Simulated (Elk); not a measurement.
# How the functional moves the magnetism of MnRh

How far do the magnetic results of MnRh hang on the functional?

Calculated with Elk 11.2.3 (patched build); several functionals; all-electron APW+lo, Dirac cores, scalar-relativistic bands.

This is a report of a sequence of runs, with most program output left out.

**1. The starting structure**

Symmetry: Pm-3m, No. 221, cubic system. Conventional cell: a = 3.044 Å, b = 3.044 Å, c = 3.044 Å, α = 90.00°, β = 90.00°, γ = 90.00°. Nearest to Mn lie 8 Rh at 2.64 Å. Nearest to Rh lie 8 Mn at 2.64 Å. Farther neighbours are not listed.

Structure file:

```cif
data_structure
_symmetry_space_group_name_H-M 'Pm-3m'
_symmetry_Int_Tables_number 221
_cell_length_a 3.0440
_cell_length_b 3.0440
_cell_length_c 3.0440
_cell_angle_alpha 90.000
_cell_angle_beta 90.000
_cell_angle_gamma 90.000
_cell_volume 28.21
loop_
_atom_site_label
_atom_site_type_symbol
_atom_site_symmetry_multiplicity
_atom_site_Wyckoff_symbol
_atom_site_fract_x
_atom_site_fract_y
_atom_site_fract_z
_atom_site_occupancy
Mn1 Mn 1 a 0.00000 0.00000 0.00000 1
Rh1 Rh 1 b 0.50000 0.50000 0.50000 1
```

**2. Set 1 (LDA (Perdew-Wang)), start ferro +**

Each set takes another functional on the same cell and mesh.

Moments are seeded by fields in the spheres (the last three columns under atoms), set against the wanted direction and reduced each loop.

elk.in

```
tasks
  0

xctype
  3

rgkmax
  7.0

nempty
  12

swidth
  0.002

reducebf
  0.5

epsengy
  1e-05

maxscl
  100

lmaxi
  3

spinpol
  .true.

sppath
  './'

avec
  5.75232632336 0.00000000000 0.00000000000
  0.00000000000 5.75232632336 0.00000000000
  0.00000000000 0.00000000000 5.75232632336

atoms
  2
  'Mn.in'
  1
  0.0000000000 0.0000000000 0.0000000000   0.000000 0.000000 -0.175000
  'Rh.in'
  1
  0.5000000000 0.5000000000 0.5000000000   0.000000 0.000000 0.000000

ngridk
  8 8 8
```

Launch:

```sh
$ OMP_NUM_THREADS=2 elk
```

Elapsed: 43 s, on 2 threads of Arm Neoverse V1, shared host; peak memory 0.11 GiB.

This step gave:

```yaml
magnetization: 4.112 μB
final_state: ferromagnetic
largest_moment: 3.422 μB
```

After 21 cycles the largest moment stands at 3.42 μB.

**3. Set 1 (LDA (Perdew-Wang)), start antiferro q=(1/2,1/2,1/2) +-**

The second start gives the energy difference between the two end states, the quantity that is followed from set to set. Its q is in fractions of the reciprocal vectors of the first run's cell.

elk.in

```
tasks
  0

xctype
  3

rgkmax
  7.0

nempty
  12

swidth
  0.002

reducebf
  0.5

epsengy
  1e-05

maxscl
  100

lmaxi
  3

spinpol
  .true.

sppath
  './'

avec
  11.50465264672 0.00000000000 0.00000000000
  5.75232632336 5.75232632336 0.00000000000
  5.75232632336 0.00000000000 5.75232632336

atoms
  2
  'Mn.in'
  2
  0.0000000000 0.0000000000 0.0000000000   0.000000 0.000000 -0.175000
  0.5000000000 0.0000000000 0.0000000000   0.000000 0.000000 0.175000
  'Rh.in'
  2
  0.7500000000 0.5000000000 0.5000000000   0.000000 0.000000 0.000000
  0.2500000000 0.5000000000 0.5000000000   0.000000 0.000000 0.000000

ngridk
  4 8 8
```

Launch:

```sh
$ OMP_NUM_THREADS=2 elk
```

Wall time 1.8 min (2 threads); peak memory 0.21 GiB.

Spin moment in the muffin-tin sphere by atom:

```csv
atom,spin moment in the muffin-tin sphere (μB)
Mn1,3.45
Mn2,-3.45
Rh3,0.00
Rh4,0.00
```

Read from the output:

| Quantity | Value |
| --- | --- |
| magnetization | 0 μB |
| final state | antiferromagnetic |

This start lies +54.8 meV a seeded atom from the first; its largest moment is 3.45 μB.

**4. Set 2 (PBE), start ferro +**

elk.in

```
tasks
  0

xctype
  20

rgkmax
  7.0

nempty
  12

swidth
  0.002

reducebf
  0.5

epsengy
  1e-05

maxscl
  100

lmaxi
  3

spinpol
  .true.

sppath
  './'

avec
  5.75232632336 0.00000000000 0.00000000000
  0.00000000000 5.75232632336 0.00000000000
  0.00000000000 0.00000000000 5.75232632336

atoms
  2
  'Mn.in'
  1
  0.0000000000 0.0000000000 0.0000000000   0.000000 0.000000 -0.175000
  'Rh.in'
  1
  0.5000000000 0.5000000000 0.5000000000   0.000000 0.000000 0.000000

ngridk
  8 8 8
```

Launch:

```sh
$ OMP_NUM_THREADS=2 elk
```

Run time: 84 s. Hardware: 2 threads; peak memory 0.19 GiB; 2.7 min of CPU time.

This step gave:

| Quantity | Value |
| --- | --- |
| magnetization | 4.143 μB |
| final state | ferromagnetic |
| largest moment | 3.514 μB |

The largest moment moves by +0.09 μB from set 1, at 2.0 times its CPU time.

**5. Set 2 (PBE), start antiferro q=(1/2,1/2,1/2) +-**

elk.in

```
tasks
  0

xctype
  20

rgkmax
  7.0

nempty
  12

swidth
  0.002

reducebf
  0.5

epsengy
  1e-05

maxscl
  100

lmaxi
  3

spinpol
  .true.

sppath
  './'

avec
  11.50465264672 0.00000000000 0.00000000000
  5.75232632336 5.75232632336 0.00000000000
  5.75232632336 0.00000000000 5.75232632336

atoms
  2
  'Mn.in'
  2
  0.0000000000 0.0000000000 0.0000000000   0.000000 0.000000 -0.175000
  0.5000000000 0.0000000000 0.0000000000   0.000000 0.000000 0.175000
  'Rh.in'
  2
  0.7500000000 0.5000000000 0.5000000000   0.000000 0.000000 0.000000
  0.2500000000 0.5000000000 0.5000000000   0.000000 0.000000 0.000000

ngridk
  4 8 8
```

Launch:

```sh
$ OMP_NUM_THREADS=2 elk
```

Wall time 3.8 min (2 threads); peak memory 0.28 GiB.

Numbers from this step:

```yaml
magnetization: 0 μB
final_state: antiferromagnetic
largest_moment: 3.599 μB
```

This start lies +64.2 meV a seeded atom from the first, a change of +9.3 meV since set 1; its largest moment is 3.60 μB.

**6. Set 3 (PBEsol), start ferro +**

elk.in

```
tasks
  0

xctype
  22

rgkmax
  7.0

nempty
  12

swidth
  0.002

reducebf
  0.5

epsengy
  1e-05

maxscl
  100

lmaxi
  3

spinpol
  .true.

sppath
  './'

avec
  5.75232632336 0.00000000000 0.00000000000
  0.00000000000 5.75232632336 0.00000000000
  0.00000000000 0.00000000000 5.75232632336

atoms
  2
  'Mn.in'
  1
  0.0000000000 0.0000000000 0.0000000000   0.000000 0.000000 -0.175000
  'Rh.in'
  1
  0.5000000000 0.5000000000 0.5000000000   0.000000 0.000000 0.000000

ngridk
  8 8 8
```

Launch:

```sh
$ OMP_NUM_THREADS=2 elk
```

Elapsed: 87 s, on 2 threads; peak memory 0.19 GiB; 2.8 min of CPU time.

Numbers from this step:

```
magnetization  : 4.132 μB
final state    : ferromagnetic
largest moment : 3.493 μB
```

The largest moment moves by -0.02 μB from set 2, at 1.0 times its CPU time.

**7. Set 3 (PBEsol), start antiferro q=(1/2,1/2,1/2) +-**

elk.in

```
tasks
  0

xctype
  22

rgkmax
  7.0

nempty
  12

swidth
  0.002

reducebf
  0.5

epsengy
  1e-05

maxscl
  100

lmaxi
  3

spinpol
  .true.

sppath
  './'

avec
  11.50465264672 0.00000000000 0.00000000000
  5.75232632336 5.75232632336 0.00000000000
  5.75232632336 0.00000000000 5.75232632336

atoms
  2
  'Mn.in'
  2
  0.0000000000 0.0000000000 0.0000000000   0.000000 0.000000 -0.175000
  0.5000000000 0.0000000000 0.0000000000   0.000000 0.000000 0.175000
  'Rh.in'
  2
  0.7500000000 0.5000000000 0.5000000000   0.000000 0.000000 0.000000
  0.2500000000 0.5000000000 0.5000000000   0.000000 0.000000 0.000000

ngridk
  4 8 8
```

Launch:

```sh
$ OMP_NUM_THREADS=2 elk
```

It took 3.4 min on 2 threads; peak memory 0.27 GiB.

Numbers from this step:

| Item | Value |
| --- | --- |
| magnetization | 0 μB |
| final state | antiferromagnetic |
| largest moment | 3.566 μB |

This start lies +63.2 meV a seeded atom from the first, a change of -1.0 meV since set 2; its largest moment is 3.57 μB.

**8. Set 4 (revPBE), start ferro +**

elk.in

```
tasks
  0

xctype
  21

rgkmax
  7.0

nempty
  12

swidth
  0.002

reducebf
  0.5

epsengy
  1e-05

maxscl
  100

lmaxi
  3

spinpol
  .true.

sppath
  './'

avec
  5.75232632336 0.00000000000 0.00000000000
  0.00000000000 5.75232632336 0.00000000000
  0.00000000000 0.00000000000 5.75232632336

atoms
  2
  'Mn.in'
  1
  0.0000000000 0.0000000000 0.0000000000   0.000000 0.000000 -0.175000
  'Rh.in'
  1
  0.5000000000 0.5000000000 0.5000000000   0.000000 0.000000 0.000000

ngridk
  8 8 8
```

Launch:

```sh
$ OMP_NUM_THREADS=2 elk
```

Wall time 87 s (2 threads); peak memory 0.19 GiB; 2.8 min of CPU time.

This step gave:

```
magnetization  : 4.159 μB
final state    : ferromagnetic
largest moment : 3.544 μB
```

The largest moment moves by +0.05 μB from set 3, at 1.0 times its CPU time.

**9. Set 4 (revPBE), start antiferro q=(1/2,1/2,1/2) +-**

elk.in

```
tasks
  0

xctype
  21

rgkmax
  7.0

nempty
  12

swidth
  0.002

reducebf
  0.5

epsengy
  1e-05

maxscl
  100

lmaxi
  3

spinpol
  .true.

sppath
  './'

avec
  11.50465264672 0.00000000000 0.00000000000
  5.75232632336 5.75232632336 0.00000000000
  5.75232632336 0.00000000000 5.75232632336

atoms
  2
  'Mn.in'
  2
  0.0000000000 0.0000000000 0.0000000000   0.000000 0.000000 -0.175000
  0.5000000000 0.0000000000 0.0000000000   0.000000 0.000000 0.175000
  'Rh.in'
  2
  0.7500000000 0.5000000000 0.5000000000   0.000000 0.000000 0.000000
  0.2500000000 0.5000000000 0.5000000000   0.000000 0.000000 0.000000

ngridk
  4 8 8
```

Launch:

```sh
$ OMP_NUM_THREADS=2 elk
```

Elapsed: 3.7 min, on 2 threads; peak memory 0.28 GiB; 7.1 min of CPU time.

This step gave:

```
magnetization  : 0 μB
final state    : antiferromagnetic
largest moment : 3.640 μB
```

This start lies +62.5 meV a seeded atom from the first, a change of -0.6 meV since set 3; its largest moment is 3.64 μB.

**10. Set 5 (Wu-Cohen GGA), start ferro +**

elk.in

```
tasks
  0

xctype
  100 118 130

rgkmax
  7.0

nempty
  12

swidth
  0.002

reducebf
  0.5

epsengy
  1e-05

maxscl
  100

lmaxi
  3

spinpol
  .true.

sppath
  './'

avec
  5.75232632336 0.00000000000 0.00000000000
  0.00000000000 5.75232632336 0.00000000000
  0.00000000000 0.00000000000 5.75232632336

atoms
  2
  'Mn.in'
  1
  0.0000000000 0.0000000000 0.0000000000   0.000000 0.000000 -0.175000
  'Rh.in'
  1
  0.5000000000 0.5000000000 0.5000000000   0.000000 0.000000 0.000000

ngridk
  8 8 8
```

Launch:

```sh
$ OMP_NUM_THREADS=2 elk
```

Elapsed: 86 s, on 2 threads; peak memory 0.19 GiB; 2.8 min of CPU time.

Numbers from this step:

```yaml
magnetization: 4.132 μB
final_state: ferromagnetic
largest_moment: 3.492 μB
```

The largest moment moves by -0.05 μB from set 4, at 0.97 times its CPU time.

**11. Set 5 (Wu-Cohen GGA), start antiferro q=(1/2,1/2,1/2) +-**

elk.in

```
tasks
  0

xctype
  100 118 130

rgkmax
  7.0

nempty
  12

swidth
  0.002

reducebf
  0.5

epsengy
  1e-05

maxscl
  100

lmaxi
  3

spinpol
  .true.

sppath
  './'

avec
  11.50465264672 0.00000000000 0.00000000000
  5.75232632336 5.75232632336 0.00000000000
  5.75232632336 0.00000000000 5.75232632336

atoms
  2
  'Mn.in'
  2
  0.0000000000 0.0000000000 0.0000000000   0.000000 0.000000 -0.175000
  0.5000000000 0.0000000000 0.0000000000   0.000000 0.000000 0.175000
  'Rh.in'
  2
  0.7500000000 0.5000000000 0.5000000000   0.000000 0.000000 0.000000
  0.2500000000 0.5000000000 0.5000000000   0.000000 0.000000 0.000000

ngridk
  4 8 8
```

Launch:

```sh
$ OMP_NUM_THREADS=2 elk
```

It took 4.2 min on 2 threads; peak memory 0.28 GiB; 8.1 min of CPU time.

Read from the output:

```yaml
magnetization: 0 μB
final_state: antiferromagnetic
largest_moment: 3.563 μB
```

This start lies +61.7 meV a seeded atom from the first, a change of -0.8 meV since set 4; its largest moment is 3.56 μB.

**12. Set 6 (AM05), start ferro +**

elk.in

```
tasks
  0

xctype
  100 120 135

rgkmax
  7.0

nempty
  12

swidth
  0.002

reducebf
  0.5

epsengy
  1e-05

maxscl
  100

lmaxi
  3

spinpol
  .true.

sppath
  './'

avec
  5.75232632336 0.00000000000 0.00000000000
  0.00000000000 5.75232632336 0.00000000000
  0.00000000000 0.00000000000 5.75232632336

atoms
  2
  'Mn.in'
  1
  0.0000000000 0.0000000000 0.0000000000   0.000000 0.000000 -0.175000
  'Rh.in'
  1
  0.5000000000 0.5000000000 0.5000000000   0.000000 0.000000 0.000000

ngridk
  8 8 8
```

Launch:

```sh
$ OMP_NUM_THREADS=2 elk
```

Wall time 89 s (2 threads); peak memory 0.19 GiB.

Read from the output:

```yaml
magnetization: 4.135 μB
final_state: ferromagnetic
largest_moment: 3.486 μB
```

The largest moment moves by -0.01 μB from set 5, at 1.0 times its CPU time.

**13. Set 6 (AM05), start antiferro q=(1/2,1/2,1/2) +-**

elk.in

```
tasks
  0

xctype
  100 120 135

rgkmax
  7.0

nempty
  12

swidth
  0.002

reducebf
  0.5

epsengy
  1e-05

maxscl
  100

lmaxi
  3

spinpol
  .true.

sppath
  './'

avec
  11.50465264672 0.00000000000 0.00000000000
  5.75232632336 5.75232632336 0.00000000000
  5.75232632336 0.00000000000 5.75232632336

atoms
  2
  'Mn.in'
  2
  0.0000000000 0.0000000000 0.0000000000   0.000000 0.000000 -0.175000
  0.5000000000 0.0000000000 0.0000000000   0.000000 0.000000 0.175000
  'Rh.in'
  2
  0.7500000000 0.5000000000 0.5000000000   0.000000 0.000000 0.000000
  0.2500000000 0.5000000000 0.5000000000   0.000000 0.000000 0.000000

ngridk
  4 8 8
```

Launch:

```sh
$ OMP_NUM_THREADS=2 elk
```

Run time: 4.8 min. Hardware: 2 threads; peak memory 0.28 GiB; 9.1 min of CPU time.

This step gave:

* magnetization: 0 μB
* final state: antiferromagnetic
* largest moment: 3.556 μB

This start lies +61.8 meV a seeded atom from the first, a change of +0.1 meV since set 5; its largest moment is 3.56 μB.

**14. Side by side**

List, by row:

| set | functional | state from the first start | state from the second start | second less first (meV a seeded atom) | moment, first (μB) | moment, second (μB) | CPU time (s) |
| --- | --- | --- | --- | --- | --- | --- | --- |
| 1 | LDA (Perdew-Wang) | ferromagnetic | antiferromagnetic | 54.81 | 3.422 | 3.451 | 292.2 |
| 2 | PBE | ferromagnetic | antiferromagnetic | 64.16 | 3.514 | 3.599 | 595.5 |
| 3 | PBEsol | ferromagnetic | antiferromagnetic | 63.17 | 3.493 | 3.566 | 558.3 |
| 4 | revPBE | ferromagnetic | antiferromagnetic | 62.53 | 3.544 | 3.64 | 594.7 |
| 5 | Wu-Cohen GGA | ferromagnetic | antiferromagnetic | 61.72 | 3.492 | 3.563 | 654.8 |
| 6 | AM05 | ferromagnetic | antiferromagnetic | 61.84 | 3.486 | 3.556 | 717.8 |

**15. Results**

| Item | Value |
| --- | --- |
| range of the moment in the table, first start | 3.42 to 3.54 μB |
| range of CPU time | 4.9 min to 12 min |
| range of the energy difference | 54.8 to 64.2 meV a seeded atom |

In words: For the first start the functionals give moments from 3.42 to 3.54 μB and energy differences from 54.8 to 64.2 meV a seeded atom; all use the same cell, so differences in their own lattice constants don't enter. The first start ends lower on every set of the table. The other start's moment moves more, from 3.5 to 3.64 μB.

[Logs and program files are shortened in this print: banners, set-up blocks, solver, clock and traceback lines can be left out without a mark of their own.]

[Logs are printed without paths, hosts, clocks, repeated set-up lines and the standing remarks that a program may print on its own settings, such as how far it seeks lower states.]

[Hosts, paths, dates, database ids (printed as entryN), source tags and the programs' standing remarks are cut or masked in the printed files.]

[Where a cell is said to come from a database of computed structures, the database is the Materials Project.]
